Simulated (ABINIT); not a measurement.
# A GW run on GaP (P6_3mc) in ABINIT, with inputs changed

Aim: change inputs of a GW run on GaP (P6_3mc) and see what moves.

Main program and level: ABINIT 10.8.3; LDA and many-body steps on it, plane waves.

## 1. The starting structure

It takes space group P6_3mc (No. 186, hexagonal). Conventional cell: a = 3.842 Å, b = 3.842 Å, c = 6.333 Å, α = 90.00°, β = 90.00°, γ = 120.00°. Nearest to Ga lie 4 P at 2.36 to 2.37 Å. Nearest to P lie 4 Ga at 2.36 to 2.37 Å. Farther neighbours are not listed.

The cell and positions are those that the Materials Project relaxed with its own functionals (PBE, PBE+U or r2SCAN), kept fixed. This is not the form that GaP usually takes at ambient conditions.

## 2. Screening, 3×3×2 mesh, 138 bands, screening to 152.4 eV

This step: ABINIT 10.8.3; RPA screening on LDA, plane waves, norm-conserving pseudopotentials.

The RPA dielectric matrix is built and inverted for each q.

Input file run.abi:

```
acell 3*1.0 Angstrom
rprim 
  3.841718884622 -0.000000000005 0.000000000000
  -1.920859442307 3.327026148284 0.000000000000
  0.000000000000 0.000000000000 6.332932730000
ntypat 2
znucl 31 15
natom 4
typat 1 1 2 2
xred 
  0.666666666667 0.333333333333 0.500054490000
  0.333333333333 0.666666666667 0.000054490000
  0.666666666667 0.333333333333 0.873945510000
  0.333333333333 0.666666666667 0.373945510000
pp_dirpath "pseudos"
pseudos "Ga.upf, P.upf"
ecut 45
ngkpt 3 3 2
nshiftk 1
shiftk 0 0 0
kptopt 1
chksymbreak 0
istwfk *1
occopt 1
irdwfk 1
optdriver 3
nband 138
ecuteps 5.6
inclvkb 2
awtr 1
symchi 1
indata_prefix "in"
outdata_prefix "out"
tmpdata_prefix "tmp"
```

Started as:

```sh
$ OMP_NUM_THREADS=1 mpirun -n 8 abinit run.abi > log
```

Output:

```text
.Version 10.8.3 of ABINIT. v10.8.2 released Aug 2026.

 Symmetries : space group P6_3 m c (#186); Bravais hP (primitive hexag.)
[... echo of the input left out ...]
== DATASET  1 ==================================================================
-   mpi_nproc: 8, omp_nthreads: 1 (-1 if OMP is not activated)

--- !DatasetInfo
iteration_state: {dtset: 1, }
dimensions: {natom: 4, nkpt: 6, mband: 138, nsppol: 1, nspinor: 1, nspden: 1, mpw: 7893, }
cutoff_energies: {ecut:  45.0, pawecutdg:  -1.0, }
electrons: {nelect:   5.20000000E+01, charge:   0.00000000E+00, occopt:   1.00000000E+00, tsmear:   1.00000000E-02, }

 SCREENING: Calculation of the susceptibility and dielectric matrices

 Based on a program developped by R.W. Godby, V. Olevano, G. Onida, and L. Reining.
 Incorporated in ABINIT by V. Olevano, G.-M. Rignanese, and M. Torrent.
.Using double precision arithmetic ; gwpc =  8

[... cell and pseudopotentials left out ...]
--------------------------------------------------------------------------------

 ==== K-mesh for the wavefunctions ====
 Number of points in the irreducible wedge :     6
[... list of points left out ...]
 Together with 12 symmetry operations and time-reversal symmetry
 yields    18 points in the full Brillouin Zone.

 ==== Q-mesh for the screening function ====
 Number of points in the irreducible wedge :     6
[... list of points left out ...]
 Together with 12 symmetry operations and time-reversal symmetry
 yields    18 points in the full Brillouin Zone.

 setmesh: FFT mesh size selected  =    25x   25x   50
          total number of points  =        31250

 vcoul_init : cutoff-mode = AUXILIARY_FUNCTION
 q-points for optical limit:   1
     1)      0.000010    0.000020    0.000030

- screening: taking advantage of time-reversal symmetry
- Maximum band index for partially occupied states nbvw = 26
- Remaining bands to be divided among processors   nbcw = 112
- Number of bands treated by each node ~14

 Number of electrons calculated from density =   52.0000; Expected =   52.0000
 average of density, n =  0.095196
 r_s =    1.3586
 omega_plasma =   29.7622 [eV]

 calculating chi0 at frequencies [eV] :
  1    0.000000E+00    0.000000E+00
  2    0.000000E+00    2.976224E+01

--------------------------------------------------------------------------------
  q-point number  1        q = ( 0.000000, 0.000000, 0.000000) [r.l.u.]
--------------------------------------------------------------------------------
[... chi0 elements left out ...]
 For q-point:  0.000010 0.000020 0.000030
  dielectric constant =  21.6333
  dielectric constant without local fields =  23.6218

  Average fulfillment of the sum rule on Im[epsilon] for q-point    1 :     38.22  [%]
[... wings left out ...]
  q-point number  2        q = ( 0.333333, 0.000000, 0.000000) [r.l.u.]
--------------------------------------------------------------------------------
[... chi0 elements left out ...]
  Average fulfillment of the sum rule on Im[epsilon] for q-point    2 :     40.45  [%]

 [... 4 further q-points ...]
```

It took 38 s on 8 MPI ranks of Intel Xeon Platinum 8488C (Sapphire Rapids), shared host; peak memory 2.1 GiB; 4.9 min of CPU time.

Numbers from this step:

```yaml
eps_infinity_with_local_fields_on_this_mesh_along_the_program_s_q_direction: 21.63
the_same_without_local_fields: 23.62
plasma_frequency: 29.76 eV
plane_waves_in_the_screening_matrix: 337
```

Local fields lower ε∞ by 8 %. On a Γ-centred mesh this coarse the value itself is usually too large, while a short band sum pulls it down.

## 3. Base

The self-energy is evaluated for the states that the input lists, and the levels follow from it, in one-shot runs by the linearised quasiparticle equation.

This step: G0W0 on LDA, plane waves, norm-conserving pseudopotentials.

Edit run.abi of step 2 so:

```diff
@@ -25,8 +25,15 @@
 irdwfk 1
-optdriver 3
+optdriver 4
 nband 138
+gwcalctyp 0
+ecutsigx 45
+symsigma 1
+nkptgw 1
+kptgw 
+  0.0000000000 0.0000000000 0.0000000000
+bdgw 
+  25 28
 ecuteps 5.6
-inclvkb 2
-awtr 1
-symchi 1
+irdscr 1
+ppmodel 1
 indata_prefix "in"
```

Output:

```text
.Version 10.8.3 of ABINIT. v10.8.2 released Aug 2026.

 Symmetries : space group P6_3 m c (#186); Bravais hP (primitive hexag.)
[... echo of the input left out ...]
== DATASET  1 ==================================================================
-   mpi_nproc: 8, omp_nthreads: 1 (-1 if OMP is not activated)

--- !DatasetInfo
iteration_state: {dtset: 1, }
dimensions: {natom: 4, nkpt: 6, mband: 138, nsppol: 1, nspinor: 1, nspden: 1, mpw: 7893, }
cutoff_energies: {ecut:  45.0, pawecutdg:  -1.0, }
electrons: {nelect:   5.20000000E+01, charge:   0.00000000E+00, occopt:   1.00000000E+00, tsmear:   1.00000000E-02, }

 SIGMA: Calculation of the GW corrections

 Based on a program developped by R.W. Godby, V. Olevano, G. Onida, and L. Reining.
 Incorporated in ABINIT by V. Olevano, G.-M. Rignanese, and M. Torrent.
.Using double precision arithmetic ; gwpc =  8

[... cell and pseudopotentials left out ...]
--------------------------------------------------------------------------------

 ==== K-mesh for the wavefunctions ====
 Number of points in the irreducible wedge :     6
[... list of points left out ...]
 Together with 12 symmetry operations and time-reversal symmetry
 yields    18 points in the full Brillouin Zone.

 ==== Q-mesh for screening function ====
 Number of points in the irreducible wedge :     6
[... list of points left out ...]
 Together with 12 symmetry operations and time-reversal symmetry
 yields    18 points in the full Brillouin Zone.

 vcoul_init : cutoff-mode = AUXILIARY_FUNCTION
 q-points for optical limit:   1
     1)      0.000010    0.000020    0.000030
 setmesh: FFT mesh size selected  =    45x   45x   80
          total number of points  =       162000

 Number of electrons calculated from density =   52.0000; Expected =   52.0000
 average of density, n =  0.095196
 r_s =    1.3586
 omega_plasma =   29.7622 [eV]

 === KS Band Gaps ===
  >>>> For spin  1
   Minimum direct gap =   1.1884 [eV], located at k-point      :   0.0000  0.0000  0.0000
   Fundamental gap    =   1.1884 [eV], Top of valence bands at :   0.0000  0.0000  0.0000
                                       Bottom of conduction at :   0.0000  0.0000  0.0000
 SIGMA fundamental parameters:
 PLASMON POLE MODEL  1
 number of plane-waves for SigmaX                 7825
 number of plane-waves for SigmaC and W            337
 number of plane-waves for wavefunctions          7825
 number of bands                                   138
 number of independent spin polarizations            1
 number of spinorial components                      1
 number of k-points in IBZ                           6
 number of q-points in IBZ                           6
 number of symmetry operations                      12
 number of k-points in BZ                           18
 number of q-points in BZ                           18
 number of frequencies for dSigma/dE                 9
 frequency step for dSigma/dE [eV]                0.25
 number of omega for Sigma on real axis              0
 max omega for Sigma on real axis  [eV]           0.00
 zcut for avoiding poles [eV]                     0.10

 EPSILON^-1 parameters (SCR file):
 dimension of the eps^-1 matrix on file            337
 dimension of the eps^-1 matrix used               337
 number of plane-waves for wavefunctions          7825
 number of bands                                   138
 number of q-points in IBZ                           6
 number of frequencies                               2
 number of real frequencies                          1
 number of imag frequencies                          1

 matrix elements of self-energy operator (all in [eV])

 Perturbative Calculation

--- !SelfEnergy_ee
iteration_state: {dtset: 1, }
kpoint     : [   0.000,    0.000,    0.000, ]
spin       : 1
KS_gap     :    1.188
QP_gap     :    2.199
Delta_QP_KS:    1.010
data: !SigmaeeData |
     Band     E0 <VxcDFT>   SigX SigC(E0)      Z dSigC/dE  Sig(E)    E-E0       E
       25   5.178 -13.249 -15.208   1.462   0.782  -0.279 -13.637  -0.388   4.790
       26   5.178 -13.249 -15.208   1.462   0.782  -0.279 -13.637  -0.388   4.790
       27   6.366 -12.238  -7.446  -4.012   0.797  -0.254 -11.616   0.622   6.988
       28   6.783 -13.132  -8.164  -4.090   0.790  -0.266 -12.439   0.693   7.476

== END DATASET(S) ==============================================================
================================================================================

 -outvars: echo values of variables after computation  --------
           etotal      0.0000000000E+00
            nband         138
             nkpt           6
          spgroup         186
 [... the other variables as echoed above ...]

 Calculation completed.
```

Wall time 8.2 s (8 MPI ranks); peak memory 1.5 GiB.

This step gave:

| Property | Result |
| --- | --- |
| G0W0 gap on the points computed | 2.198 eV |
| starting gap on the mesh | 1.189 eV |
| k of the valence top | 0, 0, 0 |
| k of the conduction bottom | 0, 0, 0 |
| Z at the valence top | 0.782 |
| Z at the conduction bottom | 0.797 |
| least direct G0W0 gap on the computed points | 2.198 eV |

The gap on the mesh goes from 1.19 eV to 2.20 eV, a correction of +1.01 eV.

## 4. Coulomb singularity

Edit run.abi of step 3 so:

```diff
@@ -38,2 +38,3 @@
 ppmodel 1
+gw_icutcoul 7
 indata_prefix "in"
```

Output:

```text
.Version 10.8.3 of ABINIT. v10.8.2 released Aug 2026.

 Symmetries : space group P6_3 m c (#186); Bravais hP (primitive hexag.)
[... echo of the input left out ...]
== DATASET  1 ==================================================================
-   mpi_nproc: 8, omp_nthreads: 1 (-1 if OMP is not activated)

--- !DatasetInfo
iteration_state: {dtset: 1, }
dimensions: {natom: 4, nkpt: 6, mband: 138, nsppol: 1, nspinor: 1, nspden: 1, mpw: 7893, }
cutoff_energies: {ecut:  45.0, pawecutdg:  -1.0, }
electrons: {nelect:   5.20000000E+01, charge:   0.00000000E+00, occopt:   1.00000000E+00, tsmear:   1.00000000E-02, }

 SIGMA: Calculation of the GW corrections

 Based on a program developped by R.W. Godby, V. Olevano, G. Onida, and L. Reining.
 Incorporated in ABINIT by V. Olevano, G.-M. Rignanese, and M. Torrent.
.Using double precision arithmetic ; gwpc =  8

[... cell and pseudopotentials left out ...]
--------------------------------------------------------------------------------

 ==== K-mesh for the wavefunctions ====
 Number of points in the irreducible wedge :     6
[... list of points left out ...]
 Together with 12 symmetry operations and time-reversal symmetry
 yields    18 points in the full Brillouin Zone.

 ==== Q-mesh for screening function ====
 Number of points in the irreducible wedge :     6
[... list of points left out ...]
 Together with 12 symmetry operations and time-reversal symmetry
 yields    18 points in the full Brillouin Zone.

 vcoul_init : cutoff-mode = AUX_GB
 q-points for optical limit:   1
     1)      0.000010    0.000020    0.000030
 setmesh: FFT mesh size selected  =    45x   45x   80
          total number of points  =       162000

 Number of electrons calculated from density =   52.0000; Expected =   52.0000
[...]
number of k-points in IBZ                           6
 number of q-points in IBZ                           6
 number of symmetry operations                      12
 number of k-points in BZ                           18
 number of q-points in BZ                           18
 number of frequencies for dSigma/dE                 9
 frequency step for dSigma/dE [eV]                0.25
 number of omega for Sigma on real axis              0
 max omega for Sigma on real axis  [eV]           0.00
 zcut for avoiding poles [eV]                     0.10

 EPSILON^-1 parameters (SCR file):
 dimension of the eps^-1 matrix on file            337
 dimension of the eps^-1 matrix used               337
 number of plane-waves for wavefunctions          7825
 number of bands                                   138
 number of q-points in IBZ                           6
 number of frequencies                               2
 number of real frequencies                          1
 number of imag frequencies                          1

 matrix elements of self-energy operator (all in [eV])

 Perturbative Calculation

--- !SelfEnergy_ee
iteration_state: {dtset: 1, }
kpoint     : [   0.000,    0.000,    0.000, ]
spin       : 1
KS_gap     :    1.188
QP_gap     :    2.201
Delta_QP_KS:    1.012
data: !SigmaeeData |
     Band     E0 <VxcDFT>   SigX SigC(E0)      Z dSigC/dE  Sig(E)    E-E0       E
       25   5.178 -13.249 -15.444   1.575   0.778  -0.285 -13.732  -0.482   4.696
       26   5.178 -13.249 -15.444   1.575   0.778  -0.285 -13.732  -0.482   4.696
       27   6.366 -12.238  -7.446  -4.124   0.794  -0.260 -11.708   0.530   6.896
       28   6.783 -13.132  -8.164  -4.203   0.786  -0.272 -12.531   0.601   7.384

== END DATASET(S) ==============================================================
================================================================================

 -outvars: echo values of variables after computation  --------
           etotal      0.0000000000E+00
            nband         138
             nkpt           6
          spgroup         186
 [... the other variables as echoed above ...]

 Calculation completed.
```

It took 51 s on 8 MPI ranks; peak memory 1.9 GiB.

This step gave:

* G0W0 gap on the points computed: 2.2 eV
* starting gap on the mesh: 1.189 eV
* k of the valence top: 0, 0, 0
* k of the conduction bottom: 0, 0, 0
* Z at the valence top: 0.778
* Z at the conduction bottom: 0.794
* least direct G0W0 gap on the computed points: 2.2 eV

Against G0W0 in ABINIT (3×3×2 mesh, 138 bands, screening to 152.4 eV, Godby-Needs plasmon pole), the gap moves by +0.002 eV.

## 5. The runs together

Times are wall times on 8 MPI ranks of Intel Xeon Platinum 8488C (Sapphire Rapids), shared host, good to a factor of about two. A run's time includes the screening step that it read.

```tsv
run	mesh	bands	screening cutoff (eV)	DFT gap (eV)	gap on the mesh (eV)	direct (eV)	ε∞ used	time
base	3×3×2	138	152.4	1.189	2.198	2.198	21.63	46 s
Coulomb singularity	3×3×2	138	152.4	1.189	2.200	2.200	21.63	89 s
```

## 6. What came out

```json
{
 "base": "2.198 eV",
 "Coulomb singularity": "2.200 eV",
 "known limits": "not at the basis limit; no spin-orbit coupling; coarse k mesh"
}
```

What this shows: Coulomb singularity: +0.002 eV against base (keys changed: gw_icutcoul). Bands and cutoff are finite, so the gap is not at the basis limit. The miss can reach some tenths of an eV and take either sign; the mesh is an error of its own. In the G0W0 runs levels were corrected at 1 k point alone, so a gap called «on the mesh» is the least over those, and an edge elsewhere would be missed. The 3×3×2 mesh is coarse for this cell, which bears on the long-range parts of exchange and screening. The many-body steps are scalar-relativistic: spin-orbit coupling is not in them.

[Paths, hosts, dates, memory and timing lines, banners, echoed tables and standing remarks are left out of the program output.]

[Logs are printed without paths, hosts, clocks, repeated set-up lines and the standing remarks that a program may print on its own settings, such as how far it seeks lower states.]

[Runs of the session that timed out or met a known fault of the program may be left out.]

[Hosts, paths, dates, database ids (printed as entryN), source tags and the programs' standing remarks are cut or masked in the printed files.]

[G0W0 gaps are taken among the corrected bands and points alone; a level outside them can change the order at an edge.]

[Where the unnamed code stands beside ABINIT at settings called matched, ABINIT's density can come from a denser mesh and the files from another edition; pairs whose starting gaps differed by over 0.03 eV were left out, so agreement reads better than it is.]
